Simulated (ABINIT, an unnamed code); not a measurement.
# KCl (Sylvite): one GW calculation in two programs, part 2 of 2

Wanted: a cross-check of GW on KCl (Sylvite) between programs and kinds of potentials.

ABINIT 10.8.3 and the unnamed code; PBE and many-body steps on it, plane waves. Known limits of the many-body steps: not at the basis limit.

So far. Step 3 (Screening, 4×4×4 mesh, 83 bands, screening to 141.5 eV): Local fields lower ε∞ by 16 %. Step 4 (ABINIT, norm-conserving, Godby-Needs plasmon pole): The gap on the mesh goes from 5.19 eV to 7.96 eV, a correction of +2.78 eV.

## (6) ABINIT, norm-conserving, contour deformation

This step: G0W0 on PBE, plane waves, norm-conserving pseudopotentials.

run.abi reads:

```
acell 3*1.0 Angstrom
rprim 
  -0.000000000000 3.146470000000 3.146470000000
  3.146470000000 0.000000000000 3.146470000000
  3.146470000000 3.146470000000 -0.000000000000
ntypat 2
znucl 19 17
natom 2
typat 1 2
xred 
  0.000000000000 0.000000000000 0.000000000000
  0.500000000000 0.500000000000 0.500000000000
pp_dirpath "pseudos"
pseudos "K.upf, Cl.upf"
ecut 33
ngkpt 4 4 4
nshiftk 1
shiftk 0 0 0
kptopt 1
chksymbreak 0
istwfk *1
occopt 1
irdwfk 1
optdriver 4
nband 83
gwcalctyp 2
ecutsigx 33
symsigma 1
nkptgw 1
kptgw 
  0.0000000000 0.0000000000 0.0000000000
bdgw 
  6 12
ecuteps 5.2
irdscr 1
indata_prefix "in"
outdata_prefix "out"
tmpdata_prefix "tmp"
```

The run is started by

```sh
OMP_NUM_THREADS=1 mpirun -n 4 abinit run.abi > log
```

Numbers of over 12 decimals in the logs are rounded to 6 here.

The program printed:

```text
.Version 10.8.3 of ABINIT. v10.8.2 released Aug 2026.

 Symmetries : space group Fm -3 m (#225); Bravais cF (face-center cubic)
[... echo of the input left out ...]
== DATASET  1 ==================================================================
-   mpi_nproc: 4, omp_nthreads: 1 (-1 if OMP is not activated)

--- !DatasetInfo
iteration_state: {dtset: 1, }
dimensions: {natom: 2, nkpt: 8, mband: 83, nsppol: 1, nspinor: 1, nspden: 1, mpw: 3839, }
cutoff_energies: {ecut:  33.0, pawecutdg:  -1.0, }
electrons: {nelect:   1.60000000E+01, charge:   0.00000000E+00, occopt:   1.00000000E+00, tsmear:   1.00000000E-02, }

 SIGMA: Calculation of the GW corrections

 Based on a program developped by R.W. Godby, V. Olevano, G. Onida, and L. Reining.
 Incorporated in ABINIT by V. Olevano, G.-M. Rignanese, and M. Torrent.
.Using double precision arithmetic ; gwpc =  8

[... cell and pseudopotentials left out ...]
--------------------------------------------------------------------------------

 ==== K-mesh for the wavefunctions ====
 Number of points in the irreducible wedge :     8
[... list of points left out ...]
 Together with 48 symmetry operations and time-reversal symmetry
 yields    64 points in the full Brillouin Zone.

 ==== Q-mesh for screening function ====
 Number of points in the irreducible wedge :     8
[... list of points left out ...]
 Together with 48 symmetry operations and time-reversal symmetry
 yields    64 points in the full Brillouin Zone.

 vcoul_init : cutoff-mode = AUXILIARY_FUNCTION
 q-points for optical limit:   1
     1)      0.000010    0.000020    0.000030
 setmesh: FFT mesh size selected  =    45x   45x   45
          total number of points  =        91125

 Number of electrons calculated from density =   16.0000; Expected =   16.0000
[...]
number of symmetry operations                      48
 number of k-points in BZ                           64
 number of q-points in BZ                           64
 number of frequencies for dSigma/dE                 9
 frequency step for dSigma/dE [eV]                0.25
 number of omega for Sigma on real axis              0
 max omega for Sigma on real axis  [eV]           0.00
 zcut for avoiding poles [eV]                     0.10

 EPSILON^-1 parameters (SCR file):
 dimension of the eps^-1 matrix on file            259
 dimension of the eps^-1 matrix used               259
 number of plane-waves for wavefunctions          3839
 number of bands                                    83
 number of q-points in IBZ                           8
 number of frequencies                              24
 number of real frequencies                         16
 number of imag frequencies                          8

 matrix elements of self-energy operator (all in [eV])

 Perturbative Calculation

--- !SelfEnergy_ee
iteration_state: {dtset: 1, }
kpoint     : [   0.000,    0.000,    0.000, ]
spin       : 1
KS_gap     :    5.190
QP_gap     :    7.918
Delta_QP_KS:    2.728
data: !SigmaeeData |
     Band     E0 <VxcDFT>   SigX SigC(E0)      Z dSigC/dE  Sig(E)    E-E0       E
        6  -0.231 -14.148 -18.664   2.095   0.798  -0.253 -16.079  -1.932  -2.163
        6   0.000   0.000   0.000   0.000   0.000   0.000   0.000   0.000   0.000
        7  -0.231 -14.148 -18.664   2.095   0.798  -0.253 -16.079  -1.932  -2.163
[...]
12   8.135  -8.956  -4.051  -2.809   0.862  -0.160  -7.150   1.806   9.942
       12   0.000   0.000   0.000  -0.002   0.000   0.000  -0.001  -0.001  -0.001

== END DATASET(S) ==============================================================
================================================================================

 -outvars: echo values of variables after computation  --------
           etotal      0.0000000000E+00
            nband          83
             nkpt           8
          spgroup         225
 [... the other variables as echoed above ...]

 Calculation completed.
```

Numbers from this step:

```yaml
g0w0_gap_on_the_points_computed: 7.918 eV
starting_gap_on_the_mesh: 5.190 eV
k_of_the_valence_top: 0, 0, 0
k_of_the_conduction_bottom: 0, 0, 0
z_at_the_valence_top: 0.798
z_at_the_conduction_bottom: 0.869
least_direct_g0w0_gap_on_the_computed_points: 7.918 eV
```

Against G0W0 in ABINIT (4×4×4 mesh, 83 bands, screening to 141.5 eV, Godby-Needs plasmon pole), the gap moves by −0.047 eV.

## (7) the unnamed code, norm-conserving, Godby-Needs plasmon pole

This step: unnamed code; G0W0 on PBE, plane waves, norm-conserving pseudopotentials.

G0W0 replaces the xc potential by the self-energy, built once from these orbitals. Only a window of levels is corrected, while the sums run over the empty bands that the input names.

input.yaml reads:

```yaml
crystal:
  lattice:
    - [0.0, 3.14647, 3.14647]
    - [3.14647, 0.0, 3.14647]
    - [3.14647, 3.14647, 0.0]
  atoms:
    - { symbol: K, position: [0.0, 0.0, 0.0] }
    - { symbol: Cl, position: [0.5, 0.5, 0.5] }
kpoints:
  mp_grid: { grid: [4, 4, 4] }
hamiltonian:
  xc: pbe
  pseudopotentials: { kind: nc, accuracy: standard }
scf:
  occupations: { method: fixed }
gw:
  n_empty_bands: 75
  ecut_chi: 141.5
  qp_bands: [v2, c2]
  qp_kpoints: [[0.0, 0.0, 0.0]]
  screening: { model: godby_needs }
  pair_densities: pseudo
  plasmon_pole_fit_frequency: 18.8177
basis:
  ecutwfc: 897.98
```

The run is started by

```sh
dft run input.yaml --threads 4 --pin off --max-ram 5529MiB --backend cpu --events-out ev --progress --plain --runs-dir out
```

The program printed:

```text
Warning: basis.ecutwfc = 897.98 eV is below the records' recommended 1006.821291 eV, and the density's cutoff is lower with it unless basis.ecutrho_ratio is high enough to keep the records' density cutoff: compare with a run at a higher cutoff
Engine: dft, x86_64-unknown-linux-gnu
Pseudopotentials: kind: nc
Pseudopotential: K, nc, valence charge 9, recommended cutoff 1006.821291 eV (normal), K.nc.paw (PseudoDojo's, or run here from an input of PseudoDojo's; its table is named by hamiltonian.pseudopotentials.accuracy)
Pseudopotential: Cl, nc, valence charge 7, recommended cutoff 789.130201 eV (normal), Cl.nc.paw (PseudoDojo's, or run here from an input of PseudoDojo's; its table is named by hamiltonian.pseudopotentials.accuracy)
Functional definition: PBE
  parameter kappa = 0.804
  parameter beta = 0.066725
  exchange = pbe_x(kappa = kappa, mu = beta*pi^2/3)
  correlation = pbe_c(beta = beta)
Crystal: 2 atoms, lattice volume = 62.302 Å³
Basis set: ecut = 897.98 eV, 3839 PW (Γ)
Bands: 12, of which v1, the nominal top of the filled ones, is band 8 counted from 1 (7 counted from 0)
Symmetry: 48 space group operations
Space group: Fm-3m (ITA 225), of the structure as read, at distance tolerance 4.0e-5 Å
k-points: 8 of 64
Non-local potential: K, projectors of the file, l = 0: 2, l = 1: 2, l = 2: 2
Non-local potential: Cl, projectors of the file, l = 0: 2, l = 1: 2, l = 2: 2
Initial density: superposition of atomic densities (chi_scale 0.1, normalization cell, long waves kept (reshape's long-wave potential 0.00 eV rms))
Initial wavefunctions: pseudopotential atomic-orbital guess
Functional: x = pbe(κ = 0.804, μ = 0.219515), c = pbe(β = 0.066725)
SCF iter   1: F=—  HF=-1268.833508 eV  |F-HF|=—  |Δ(HF+E_count)|=         —  Δρ=4.58e-2  dr2=1.99e0  ethr=3.10e-3  ⟨swp⟩=6.8  Hψ=620  notcnv=0  defer=14
preconditioner: auto → none  [insulator: Δε(μ)=3.853 eV  Ē_g=15.141 eV  n_scr=14 (ndim 8)  ℏωp=17.6 eV  f_vac=0.000  ε∞_Penn≈2.4]
SCF iter   2: F=—  HF=-1268.018710 eV  |F-HF|=—  |Δ(HF+E_count)|=   8.15e-1  Δρ=1.14e-2  dr2=1.23e-1  ethr=3.10e-3  ⟨swp⟩=4.2  Hψ=311  notcnv=0  defer=11
SCF iter   3: F=—  HF=-1267.999294 eV  |F-HF|=—  |Δ(HF+E_count)|=   1.94e-2  Δρ=4.63e-3  dr2=1.35e-2  ethr=7.71e-4  ⟨swp⟩=2.6  Hψ=154  notcnv=0  defer=14
SCF iter   4: F=—  HF=-1268.005077 eV  |F-HF|=—  |Δ(HF+E_count)|=   5.78e-3  Δρ=1.33e-3  dr2=1.23e-3  ethr=8.43e-5  ⟨swp⟩=3.8  Hψ=170  notcnv=0  defer=15
SCF iter   5: F=—  HF=-1268.006257 eV  |F-HF|=—  |Δ(HF+E_count)|=   1.18e-3  Δρ=1.30e-4  dr2=1.33e-5  ethr=7.68e-6  ⟨swp⟩=4.1  Hψ=182  notcnv=0  defer=14
SCF iter   6: F=—  HF=-1268.006290 eV  |F-HF|=—  |Δ(HF+E_count)|=   3.24e-5  Δρ=1.38e-5  dr2=1.59e-7  ethr=8.29e-8  ⟨swp⟩=2.4  Hψ=184  notcnv=0  defer=14
SCF iter   7: F=-1268.006290 eV  HF=-1268.006290 eV  |F-HF|=1.93e-10  |Δ(HF+E_count)|=   3.04e-8  Δρ=2.17e-6  dr2=2.47e-9  ethr=6.25e-10  ⟨swp⟩=8.5  Hψ=639  notcnv=0
SCF 1 converged in 7 iterations: F = -1268.006290 eV  dr2 = 2.47e-9
NSCF: frozen V_eff on 8 k-points
G₀W₀ screening: q 1/8
[... further progress lines ...]
NSCF: frozen V_eff on 1 k-points
SCF converged after 7 iterations
Free energy (F): -1268.006290 eV
Harris-Foulkes:  -1268.006290 eV  (|F-HF|=1.93e-10)
Internal energy: -1268.006290 eV  (E = F + TS)
E sigma→0 (E₀):  -1268.006290 eV
Fermi energy:    0.904984 eV
--- Per-component energies (eV) ---
  E_band       = -130.742822
  E_kinetic    = 433.150327
  E_local      = -1010.249863  (includes V_loc(G=0)·N_el)
  E_nonlocal   = 175.199900
  E_hartree    = 270.543362
  E_xc         = -297.629369
  E_vxc        = -269.930149  (∫ρ·V_xc dr)
  E_ewald      = -839.020646
  E_smearing   = -0.000000  (= −TS)
  E_closure    = 0.000000  (closes the sum)
  Σ components = -1268.006290   (vs F -1268.006290, Δ=0.00e0)
--- Band table (eV; the first three rows and the last of 8) ---
  k-point 0: bands = [... 4 lower, -9.7515, 0.9050, 0.9050, 0.9050, 6.0943, 9.2711, 9.2711, 9.2711]
  k-point 1: bands = [... 4 lower, -9.6256, 0.3194, 0.7368, 0.7368, 7.3501, 9.0631, 10.0165, 10.0165]
  k-point 2: bands = [... 4 lower, -9.5114, -0.1469, 0.5801, 0.5801, 8.4872, 9.5077, 11.4054, 11.4054]
  k-point 7: bands = [... 4 lower, -9.6624, 0.4190, 0.4331, 0.4331, 8.9352, 8.9352, 10.3449, 10.7592]
--- G₀W₀: ω_p = 18.8177 eV, 64 q-points, 75 empty bands' worth ---
  eigenvalues of the whole cell's RPA ε∞ on this k-mesh (on a slab, of 1 + 4πα/V) = 2.1720, 2.1720, 2.1720; static W/v taken at q = 0 is 0.460405
  GN-PPA: 1225640/3685069 pairs with Re ω̃² < 0 across q-mesh
  bands read: the sum over 83 bands ends inside a degenerate multiplet in 4 slots, whose members it reads at an even weight; the widest, k=0: bands 82 to 84 (counted from 1) at 2/3 each
    ik  band        ε_KS         Σx   Σc(E_QP)       V_xc       Z   E_QP_lin       E_QP  E_QP is
     0     7      0.9050   -18.7680     2.6143   -14.1474  0.8086    -1.1233    -1.1013  root
     0     8      0.9050   -18.7680     2.6143   -14.1474  0.8086    -1.1233    -1.1013  root
     0     9      6.0943    -3.2455    -2.9394    -6.9549  0.8732     6.8672     6.8643  root
     0    10      9.2711    -4.0512    -3.1331    -8.9566  0.8688    11.0597    11.0434  root
```

Run time: 3.6 s. Hardware: 4 threads; peak memory 0.49 GiB.

This step gave:

```yaml
g0w0_gap_on_the_points_computed: 7.966 eV
starting_gap_on_the_mesh: 5.189 eV
z_at_the_valence_top: 0.8086
z_at_the_conduction_bottom: 0.8732
k_of_the_valence_top: 0, 0, 0
k_of_the_conduction_bottom: 0, 0, 0
gap_by_the_linearised_equation: 7.990 eV
```

Against G0W0 in ABINIT (4×4×4 mesh, 83 bands, screening to 141.5 eV, Godby-Needs plasmon pole), the gap moves by +0.001 eV.

## (8) the unnamed code, PAW, contour deformation

This step: G0W0 on PBE, plane waves, PAW.

input.yaml, the sections that differ from step 7:

```yaml
hamiltonian:
  xc: pbe
gw:
  n_empty_bands: 75
  ecut_chi: 141.5
  qp_bands: [v2, c2]
  qp_kpoints: [[0.0, 0.0, 0.0]]
  screening: { model: contour_deformation }
# crystal, kpoints, scf: as in step 7
# basis: removed
```

The program printed:

```text
[...]
Crystal: 2 atoms, lattice volume = 62.302 Å³
Basis set: ecut = 420 eV, 1243 PW (Γ)
Bands: 12, of which v1, the nominal top of the filled ones, is band 8 counted from 1 (7 counted from 0)
Symmetry: 48 space group operations
[...]
k-points: 8 of 64
[...]
SCF iter   1: F=—  HF=-2621.220130 eV  |F-HF|=—  |Δ(HF+E_count)|=         —  Δρ=2.11e-4  dr2=1.54e-5  ethr=1.77e-3  ⟨swp⟩=4.4  Hψ=520  notcnv=0  defer=12
[...]
SCF iter   6: F=-2621.219872 eV  HF=-2621.219872 eV  |F-HF|=3.07e-8  |Δ(HF+E_count)|=   1.20e-7  Δρ=6.80e-6  dr2=3.83e-8  ethr=6.25e-10  ⟨swp⟩=4.4  Hψ=435  notcnv=0
SCF 1 converged in 6 iterations: F = -2621.219872 eV  dr2 = 3.83e-8
[...]
NSCF: frozen V_eff on 8 k-points
G₀W₀ screening: q 1/8
[... further progress lines ...]
[...]
SCF converged after 6 iterations
Free energy (F): -2621.219872 eV
[...]
Internal energy: -2621.219872 eV  (E = F + TS)
E sigma→0 (E₀):  -2621.219872 eV
Fermi energy:    0.853681 eV
[...]
--- Band table (eV; the first three rows and the last of 8) ---
  k-point 0: bands = [... 4 lower, -9.7997, 0.8537, 0.8537, 0.8537, 6.0426, 9.2168, 9.2168, 9.2168]
  k-point 1: bands = [... 4 lower, -9.6738, 0.2677, 0.6853, 0.6853, 7.2988, 9.0094, 9.9621, 9.9621]
  k-point 2: bands = [... 4 lower, -9.5596, -0.1989, 0.5285, 0.5285, 8.4347, 9.4560, 11.3516, 11.3516]
  k-point 7: bands = [... 4 lower, -9.7107, 0.3673, 0.3817, 0.3817, 8.8818, 8.8818, 10.2917, 10.7063]
--- G₀W₀: contour deformation, 5 samples at zero and on the imaginary axis and 2 off it, 64 q-points, 75 empty bands' worth ---
[...]
0     7      0.8537   -20.8086     2.6646   -16.3627  0.8011    -0.9659    -0.9276  root
     0     8      0.8537   -20.8086     2.6646   -16.3627  0.8011    -0.9659    -0.9276  root
     0     9      6.0426    -4.2173    -2.9178    -7.9235  0.8685     6.8353     6.8310  root
     0    10      9.2168    -4.2390    -3.1739    -9.1828  0.8614    11.0152    10.9866  root
```

Run time: 2.4 s. Hardware: 4 threads; peak memory 0.38 GiB; 7.8 s of CPU time.

This step gave:

```
G0W0 gap on the points computed : 7.759 eV
starting gap on the mesh        : 5.189 eV
Z at the valence top            : 0.8011
Z at the conduction bottom      : 0.8685
k of the valence top            : 0, 0, 0
k of the conduction bottom      : 0, 0, 0
gap by the linearised equation  : 7.801 eV
```

Against G0W0 in ABINIT (4×4×4 mesh, 83 bands, screening to 141.5 eV, contour deformation), the gap moves by −0.159 eV.

## (9) the unnamed code, norm-conserving, contour deformation

This step: G0W0 on PBE, plane waves, norm-conserving pseudopotentials.

Changes to input.yaml since step 8:

```diff
@@ -12,2 +12,3 @@
   xc: pbe
+  pseudopotentials: { kind: nc, accuracy: standard }
 scf:
@@ -20 +21,4 @@
   screening: { model: contour_deformation }
+  pair_densities: pseudo
+basis:
+  ecutwfc: 897.98
```

The program printed:

```text
[...]
Crystal: 2 atoms, lattice volume = 62.302 Å³
Basis set: ecut = 897.98 eV, 3839 PW (Γ)
Bands: 12, of which v1, the nominal top of the filled ones, is band 8 counted from 1 (7 counted from 0)
Symmetry: 48 space group operations
[...]
k-points: 8 of 64
[...]
k-point 7: bands = [... 4 lower, -9.6624, 0.4190, 0.4331, 0.4331, 8.9352, 8.9352, 10.3449, 10.7592]
[...]
0     7      0.9050   -18.7680     2.6487   -14.1474  0.7993    -1.1147    -1.0668  root
     0     8      0.9050   -18.7680     2.6487   -14.1474  0.7993    -1.1147    -1.0668  root
     0     9      6.0943    -3.2455    -2.9441    -6.9549  0.8680     6.8637     6.8596  root
     0    10      9.2711    -4.0512    -3.1568    -8.9566  0.8610    11.0476    11.0197  root
[key lines of the parts left out:]
SCF converged after 7 iterations
Free energy (F): -1268.006290 eV
Fermi energy:    0.904984 eV
```

It took 4 s on 4 threads; peak memory 0.47 GiB; 14 s of CPU time.

This step gave:

- G0W0 gap on the points computed: 7.926 eV
- starting gap on the mesh: 5.189 eV
- k of the valence top: 0, 0, 0
- k of the conduction bottom: 0, 0, 0
- gap by the linearised equation: 7.978 eV

Against G0W0 in ABINIT (4×4×4 mesh, 83 bands, screening to 141.5 eV, contour deformation), the gap moves by +0.008 eV.

## (10) The runs together

Times are wall times on the hardware named with each run, good to a factor of about two.

| run | mesh | bands | screening cutoff (eV) | DFT gap (eV) | gap on the mesh (eV) | direct (eV) | ε∞ used | time |
| --- | --- | --- | --- | --- | --- | --- | --- | --- |
| ABINIT, norm-conserving, Godby-Needs plasmon pole | 4×4×4 | 83 | 141.5 | 5.190 | 7.965 | 7.965 | 2.18 | - |
| ABINIT, norm-conserving, contour deformation | 4×4×4 | 83 | 141.5 | 5.190 | 7.918 | 7.918 | 2.18 | - |
| unnamed code, norm-conserving, Godby-Needs plasmon pole | 4×4×4 | 83 | 141.5 | 5.189 | 7.966 | - | 2.17 | 3.6 s |
| unnamed code, PAW, contour deformation | 4×4×4 | 83 | 141.5 | 5.189 | 7.759 | - | 2.17 | 2.4 s |
| unnamed code, norm-conserving, contour deformation | 4×4×4 | 83 | 141.5 | 5.189 | 7.926 | - | 2.17 | 4 s |

## (11) Summary of results

| Quantity | Value |
| --- | --- |
| ABINIT, norm-conserving, Godby-Needs plasmon pole | 7.965 eV |
| ABINIT, norm-conserving, contour deformation | 7.918 eV |
| unnamed code, norm-conserving, Godby-Needs plasmon pole | 7.966 eV |
| unnamed code, PAW, contour deformation | 7.759 eV |
| unnamed code, norm-conserving, contour deformation | 7.926 eV |
| known limits | not at the basis limit |

unnamed code, norm-conserving, Godby-Needs plasmon pole lies +0.001 eV from ABINIT, norm-conserving, Godby-Needs plasmon pole; the starts differ by −0.0003 eV and the shifts by +0.001 eV. The unnamed code solves the quasiparticle equation for its root while ABINIT linearises it; linearised, the unnamed code gives 7.991 eV, +0.026 eV from ABINIT. The unnamed code, PAW, contour deformation lies −0.159 eV from ABINIT, norm-conserving, contour deformation; the starts differ by −0.001 eV and the shifts by −0.159 eV. The unnamed code solves the quasiparticle equation for its root while ABINIT linearises it; linearised, the unnamed code gives 7.801 eV, −0.117 eV from ABINIT. The unnamed code, norm-conserving, contour deformation lies +0.008 eV from ABINIT, norm-conserving, contour deformation; the starts differ by −0.0003 eV and the shifts by +0.009 eV. The unnamed code solves the quasiparticle equation for its root while ABINIT linearises it; linearised, the unnamed code gives 7.978 eV, +0.060 eV from ABINIT. Rows with PAW differ in potentials and in the treatment of core-valence exchange; only pairs with norm-conserving files and the same frequency model test the programs themselves. The unnamed code builds its density on the GW mesh itself and its time holds the whole chain; ABINIT read a density from a denser mesh. Bands and cutoff are finite, so the gap is not at the basis limit. The miss can reach some tenths of an eV and take either sign; the mesh is an error of its own. In the G0W0 runs levels were corrected at 1 k point alone, so a gap called «on the mesh» is the least over those, and an edge elsewhere would be missed.

[Paths, hosts, dates, memory and timing lines, banners, echoed tables and standing remarks are left out of the program output.]

[Logs are printed without paths, hosts, clocks, repeated set-up lines and the standing remarks that a program may print on its own settings, such as how far it seeks lower states.]

[Runs of the session that timed out or met a known fault of the program may be left out.]

[Hosts, paths, dates, database ids (printed as entryN), source tags and the programs' standing remarks are cut or masked in the printed files.]

[G0W0 gaps are taken among the corrected bands and points alone; a level outside them can change the order at an edge.]

[Where the unnamed code stands beside ABINIT at settings called matched, ABINIT's density can come from a denser mesh and the files from another edition; pairs whose starting gaps differed by over 0.03 eV were left out, so agreement reads better than it is.]
